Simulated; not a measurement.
# YbSe (Fm-3m): phonon inputs changed, part 2 of 2

Which inputs matter for the phonons of YbSe (Fm-3m), and which break the run?

DFT PBEsol+U, scalar-relativistic, plane waves, PAW.

So far, highest frequency on the path or at a solved wavevector (cm⁻¹): step 3 (response at finite wavevector) 180.

The database entry behind the starting cell is an old determination (1939), so it need not match the best structure at ambient conditions.

## 5. Test: symmetry off

The change under test: symmetry off. The result should not change, only the cost. Against the base run the input also has no typed dielectric and Born tensors and no q mesh.

input.yaml

```yaml
crystal:
  lattice:
    - [0.0, 2.9230437209, 2.9230437209]
    - [2.9230437209, 0.0, 2.9230437209]
    - [2.9230437209, 2.9230437209, 0.0]
  atoms:
    - { symbol: Yb, position: [0.0, 0.0, 0.0] }
    - { symbol: Se, position: [0.5, 0.5, 0.5] }
  symmetry: { detect: false }
kpoints:
  mp_grid: { grid: [8, 8, 8] }
hamiltonian:
  xc: pbesol
  hubbard: { sites: [{ species: Yb, l: f, u_eff: 6.0 }] }
scf:
  occupations: { method: fixed }
  convergence: { dr2_threshold: 1.0e-10 }
output:
  eigenvalues: true
phonons:
  method: dfpt
```

On the command line:

```console
$ dft run input.yaml --threads 8 --pin off --max-ram 14336MiB --backend cpu --events-out ev --progress --plain --runs-dir out
```

Numbers of over 12 decimals in the logs are rounded to 6 here.

The log of the run:

```text
[...]
Crystal: 2 atoms, lattice volume = 49.950 Å³
Basis set: ecut = 420 eV, 941 PW (Γ), exchange–correlation on 60×60×60 points (8 copies of the dense FFT grid, shifted against one another)
Bands: 24, of which v1, the nominal top of the filled ones, is band 20 counted from 1 (19 counted from 0)
Symmetry: 1 space group operations
k-points: 260 of 512 (time reversal used)
[...]
SCF iter  10: F=-19104.379042 eV  HF=-19104.379042 eV  |F-HF|=1.82e-11  |Δ(HF+E_count)|=  5.75e-10  Δρ=2.67e-7  dr2=3.04e-11  ethr=1.00e-12  ⟨swp⟩=8.8  Hψ=50874  notcnv=0
SCF 1 converged in 10 iterations: F = -19104.379042 eV  dr2 = 3.04e-11
[...]
SCF converged after 10 iterations
Free energy (F): -19104.379042 eV
[...]
Internal energy: -19104.379042 eV  (E = F + TS)
E sigma→0 (E₀):  -19104.379042 eV
Fermi energy:    11.353712 eV
[...]
--- Band table (eV; the first three rows and the last of 260) ---
  k-point 0: bands = [... 16 lower, 10.4663, 11.3537, 11.3537, 11.3537, 13.3621, 14.3123, 14.3123, 14.3123]
  k-point 1: bands = [... 16 lower, 10.4668, 10.8712, 11.0858, 11.0858, 13.9621, 14.6183, 14.6183, 14.8223]
  k-point 2: bands = [... 16 lower, 10.4681, 10.5714, 10.6948, 10.6948, 14.2486, 15.3865, 15.3865, 16.4923]
  k-point 259: bands = [... 16 lower, 10.4410, 10.4410, 10.4688, 10.4698, 15.2501, 16.8799, 17.2931, 17.2931]
Occupation matrices written to <dir>
[...]
ASR residual: 2.453e-4 → 0.000e0 eV/Å²; symmetrization residual: 3.592e-9 eV/Å²
  ASR residual per site (eV/Å²): 2.45e-4 4.16e-6
  Γ frequencies (cm⁻¹): 0.00 0.00 0.00 133.03 133.03 133.03
  non-analytic LO–TO correction: not included (Born effective charges unavailable; polar crystals: no LO–TO splitting at Γ)
```

Wall time 34 s (8 threads of Intel Xeon 6975P-C (Granite Rapids), shared host); peak memory 4.3 GiB; 3.6 min of CPU time.

Numbers from this step:

```
sum-rule residual before enforcement : 2.45e-4 eV/Å²
```

Without the LO-TO term. Patterns of degenerate modes are one choice out of their space. Modes at Γ, with each element's share of the kinetic energy:

```tsv
mode	frequency (cm⁻¹)	symmetry	Yb %	Se %
1	0.0	acoustic	69	31
2	0.0	acoustic	69	31
3	0.0	acoustic	69	31
4	133.0	T1u	31	69
5	133.0	T1u	31	69
6	133.0	T1u	31	69
```

With symmetry off the modes at Γ move by less than 0.1 cm⁻¹.

## 6. Test: Fermi-Dirac smearing 0.025 eV

The change under test: Fermi-Dirac smearing 0.025 eV. Smearing changes how the states near the Fermi level or the gap screen a displacement. Against the base run the input also has a 2×2×2 q mesh and no typed dielectric and Born tensors.

Changes to input.yaml since step 5:

```diff
@@ -8,3 +8,2 @@
     - { symbol: Se, position: [0.5, 0.5, 0.5] }
-  symmetry: { detect: false }
 kpoints:
@@ -15,3 +14,3 @@
 scf:
-  occupations: { method: fixed }
+  occupations: { method: fermi_dirac, width: 0.025 }
   convergence: { dr2_threshold: 1.0e-10 }
@@ -21 +20,8 @@
   method: dfpt
+  qmesh: [2, 2, 2]
+  temperatures: { t_max: 1000, t_step: 50 }
+  qpath:
+    path:
+      - [[0.0, 0.0, 0.0], [0.5, 0.0, 0.5], [0.625, 0.25, 0.625]]
+      - [[0.375, 0.375, 0.75], [0.0, 0.0, 0.0], [0.5, 0.5, 0.5], [0.5, 0.25, 0.75], [0.5, 0.0, 0.5]]
+    npoints: 10
```

The log of the run:

```text
[...]
Crystal: 2 atoms, lattice volume = 49.950 Å³
Basis set: ecut = 420 eV, 941 PW (Γ), exchange–correlation on 60×60×60 points (8 copies of the dense FFT grid, shifted against one another)
Bands: 24, of which v1, the nominal top of the filled ones, is band 20 counted from 1 (19 counted from 0)
Symmetry: 48 space group operations
k-points: 59 of 512 (irreducible under 8 space group operations, time reversal used)
[...]
SCF iter  10: F=-19104.379042 eV  HF=-19104.379042 eV  |F-HF|=7.28e-12  |Δ(HF+E_count)|=  3.46e-10  Δρ=1.45e-7  dr2=7.86e-12  ethr=1.00e-12  ⟨swp⟩=6.7  Hψ=10040  notcnv=0
SCF 1 converged in 10 iterations: F = -19104.379042 eV  dr2 = 7.86e-12
[...]
k-points: 29 of 512
[...]
SCF iter   1: F=—  HF=-19104.379044 eV  |F-HF|=—  |Δ(HF+E_count)|=         —  Δρ=8.32e-7  dr2=2.72e-10  ethr=1.05e-7  ⟨swp⟩=4.7  Hψ=5736  notcnv=0
eigensolver tolerance schedule: the retry pair's looser diagonalisation over-reported the residual by 154041.21 of it (diagonalisation noise at an unbounded share of the residual, at the tolerance the schedule requests for it); recorded, not acted on — ethr = c·dr2/N_el stays at c = 1.0e-1
[...]
SCF iter   2: F=—  HF=-19104.379042 eV  |F-HF|=—  |Δ(HF+E_count)|=   2.37e-6  Δρ=7.68e-7  dr2=4.14e-10  ethr=1.00e-12  ⟨swp⟩=4.6  Hψ=2485  notcnv=0
[...]
SCF iter   4: F=-19104.379042 eV  HF=-19104.379042 eV  |F-HF|=7.64e-11  |Δ(HF+E_count)|=  3.64e-11  Δρ=3.30e-7  dr2=4.76e-11  ethr=1.00e-12  ⟨swp⟩=3.0  Hψ=1910  notcnv=0
SCF 2 converged in 4 iterations: F = -19104.379042 eV  dr2 = 4.76e-11
[...]
SCF iter   6: F=-19104.379042 eV  HF=-19104.379042 eV  |F-HF|=5.46e-11  |Δ(HF+E_count)|=  2.18e-11  Δρ=2.58e-7  dr2=2.12e-11  ethr=1.00e-12  ⟨swp⟩=2.9  Hψ=3182  notcnv=0
SCF 3 converged in 6 iterations: F = -19104.379042 eV  dr2 = 2.12e-11
[...]
Bands: 21, of which v1, the nominal top of the filled ones, is band 20 counted from 1 (19 counted from 0)
k-points: 60 of 512 (irreducible under 12 space group operations)
[...]
Eigensolver: Dense (60 Hₖ)
SCF iter   1: F=—  HF=-19104.377039 eV  |F-HF|=—  |Δ(HF+E_count)|=         —  Δρ=1.33e-4  dr2=1.92e-6  ethr=1.00e-1
[...]
SCF iter   7: F=-19104.377039 eV  HF=-19104.377039 eV  |F-HF|=7.28e-12  |Δ(HF+E_count)|=  5.09e-11  Δρ=2.83e-8  dr2=1.43e-13  ethr=1.00e-12
SCF 1 converged in 7 iterations: F = -19104.377039 eV  dr2 = 1.43e-13
[...]
SCF converged after 10 iterations
Free energy (F): -19104.379042 eV
[...]
Internal energy: -19104.379042 eV  (E = F + TS)
E sigma→0 (E₀):  -19104.379042 eV
Fermi energy:    11.748785 eV
[...]
--- Band table (eV; the first three rows and the last of 59) ---
  k-point 0: bands = [... 16 lower, 10.4663, 11.3537, 11.3537, 11.3537, 13.3621, 14.3123, 14.3123, 14.3123]
  k-point 1: bands = [... 16 lower, 10.4668, 10.8712, 11.0858, 11.0858, 13.9621, 14.6183, 14.6183, 14.8223]
  k-point 2: bands = [... 16 lower, 10.4681, 10.5714, 10.6948, 10.6948, 14.2486, 15.3865, 15.3865, 16.4923]
  k-point 58: bands = [... 16 lower, 10.4222, 10.4482, 10.4540, 10.5459, 15.2218, 15.2218, 15.8536, 17.7958]
Occupation matrices written to <dir>
[...]
ASR residual: 1.224e-4 → 0.000e0 eV/Å²; symmetrization residual: 5.156e-11 eV/Å²
  ASR residual per site (eV/Å²): 1.22e-4 2.82e-7
  Γ frequencies (cm⁻¹): 0.00 0.00 0.00 133.03 133.03 133.03
  Unit cell's response to a homogeneous field: 3 representative field directions (Σ response iterations 21)
  ε∞ (high-frequency dielectric tensor):
        7.764258    -0.000000    -0.000000
       -0.000000     7.764258    -0.000000
       -0.000000    -0.000000     7.764258
  ε⁰ (static dielectric tensor): not given — the deck does not say what the cell's rigid motions are, and on a molecule in a box or a wire the rigid rotations would enter the sum over the modes at Γ. For a crystal or a slab, whose only rigid motions are the translations, set phonons.rigid_motions: translations.
  Born effective charges Z* (e; rows j = field, columns β = displacement):
    site 0:
         2.49261    0.00000    0.00000
        -0.00000    2.49261   -0.00000
         0.00000    0.00000    2.49261
    site 1:
        -2.49261   -0.00000   -0.00000
         0.00000   -2.49261    0.00000
        -0.00000   -0.00000   -2.49261
  Z* charge neutrality: 6.799e-4 e pre-enforcement
  solved inside a basis spanned on the 8×8×8 k-mesh, on 8×8×8 k-points, its susceptibility summed on 12×12×12: ε∞ is read to err by 2.3e-2, Z* by 2.5e-2 e; Z* is corrected for what the basis lacks
  optical modes at Γ without the LO–TO term, one row a degenerate level:
      ω (cm⁻¹)  modes    IR ((D/Å)²/amu)
        133.03      3             7.9304
  optical modes at Γ + LO–TO along q̂ = [1.0000, 0.0000, 0.0000]:
      ω (cm⁻¹)  modes    IR ((D/Å)²/amu)
        133.03      2             5.2869
        179.54      1             2.6435
  optical modes at Γ + LO–TO along q̂ = [0.0000, 1.0000, 0.0000]:
      ω (cm⁻¹)  modes    IR ((D/Å)²/amu)
        133.03      2             5.2869
        179.54      1             2.6435
  optical modes at Γ + LO–TO along q̂ = [0.0000, 0.0000, 1.0000]:
      ω (cm⁻¹)  modes    IR ((D/Å)²/amu)
        133.03      2             5.2869
        179.54      1             2.6435
--- Phonons (arbitrary-q DFPT): 3 irreducible q on the 2×2×2 mesh ---
[...]
interpolated dispersion: 63 rows × 6 modes
[...]
```

Wall time 20 s (8 threads); peak memory 1.7 GiB.

This step gave:

* sum-rule residual before enforcement: 1.22e-4 eV/Å²
* mean frequency: 110.1 cm⁻¹
* Debye temperature (second moment): 216 K
* lowest mode on the q mesh (acoustic modes at Γ apart): 56.85 cm⁻¹
* zero-point energy per atom: 20.47 meV
* heat capacity at 300 K: 24.31 J/(mol atoms K)
* vibrational entropy at 300 K: 42.94 J/(mol atoms K)

Frequencies (cm⁻¹) solved at each irreducible wavevector; negative means imaginary. Frequencies by wavevector, by row:

```tsv
q in reciprocal lattice units	star	mode 1	mode 2	mode 3	mode 4	mode 5	mode 6
0 0 0	1	0	0	0	133	133	133
0 0 -0.5	4	78.6	78.6	121.6	131.5	131.5	160
0 -0.5 -0.5	3	56.9	56.9	78.9	141.6	141.6	158.2
```

Without the LO-TO term. Patterns of degenerate modes are one choice out of their space. The modes at Γ (shares of kinetic energy by element, %):

```tsv
mode	frequency (cm⁻¹)	symmetry	Yb %	Se %
1	0.0	acoustic	69	31
2	0.0	acoustic	69	31
3	0.0	acoustic	69	31
4	133.0	T1u	31	69
5	133.0	T1u	31	69
6	133.0	T1u	31	69
```

With Fermi-Dirac smearing 0.025 eV the modes at Γ move by less than 0.1 cm⁻¹. The gap is many times the width, so the smearing changes the occupations by next to nothing.

## 7. Outcome

* highest optical mode at the zone centre (no LO-TO term), base: 133 cm⁻¹
* lowest optical zone-centre mode, base: 133 cm⁻¹
* highest optical mode at the zone centre (no LO-TO term), symmetry off: 133 cm⁻¹
* lowest optical zone-centre mode, symmetry off: 133 cm⁻¹
* highest optical mode at the zone centre (no LO-TO term), Fermi-Dirac smearing 0.025 eV: 133 cm⁻¹
* lowest optical zone-centre mode, Fermi-Dirac smearing 0.025 eV: 133 cm⁻¹

**Reading.** With a path without a q mesh the run was refused at the start: a path without a q mesh. With symmetry off the modes at Γ move by less than 0.1 cm⁻¹. With Fermi-Dirac smearing 0.025 eV the modes at Γ move by less than 0.1 cm⁻¹. The gap is many times the width, so the smearing changes the occupations by next to nothing. With the field response the log warns that the k mesh is coarse for the force constants too, so the frequencies may not be converged. The phonon runs are without spin polarisation, although Yb often carries a moment. Spin-orbit coupling is left out, which can matter for the heavy elements here. These are harmonic frequencies at zero temperature: anharmonic shifts, linewidths and thermal expansion are left out.

[Logs are printed without paths, hosts, clocks, repeated set-up lines and the standing remarks that a program may print on its own settings, such as how far it seeks lower states.]

[Hosts, paths, dates, database ids (printed as entryN), source tags and the programs' standing remarks are cut or masked in the printed files.]
